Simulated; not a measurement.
# Direct or indirect: CdCl2 sheet (P-4m2)

```
Cd Cl
1.0
     4.07474    0.00000    0.00000
     0.00000    4.07474    0.00000
     0.00000    0.00000   17.93000
Cd Cl
1 2
Direct
  0.00000 0.00000 0.50000
  0.50000 0.00000 0.58163
  0.00000 0.50000 0.41837
```

Method: PBE, independent particles, without spin-orbit coupling, line width 0.05 eV (Gaussian). The band structure gives a fundamental gap of 3.65 eV. The spectrum of vertical transitions near the edge:

```csv
E (eV),"absorbance (%), E ∥ xy"
3.18,0.00
3.30,0.00
3.42,0.00
3.54,0.00
3.66,0.97
3.78,1.49
3.90,1.44
4.02,1.42
4.14,1.40
4.26,1.39
4.38,1.37
4.50,1.35
4.62,2.21
4.74,2.41
4.86,2.36
```

Q: Is the gap direct or indirect, and about where do vertical transitions set in?

A: Direct: the band path has its least direct gap at the fundamental one, 3.65 eV, and the curves rise from there. Lines are broadened by 0.05 eV, which spreads the edge.

Note: cells built here by substitution need not match a known phase.

Measured cost of the runs behind these results (PBE, CdCl2, 3 atoms, k-mesh 7×7×1, cutoff 420 eV), all on 4 threads of AMD EPYC 7R43 (Zen 3), shared host:

| run | dense mesh | wall time |
| --- | --- | --- |
| cell relaxation | – | 20 s |
| SCF and bands | – | 5.5 s |
| SCF and optical response | 12×12×1 | 32 s |

[Logs are printed without paths, hosts, clocks, repeated set-up lines and the standing remarks that a program may print on its own settings, such as how far it seeks lower states.]
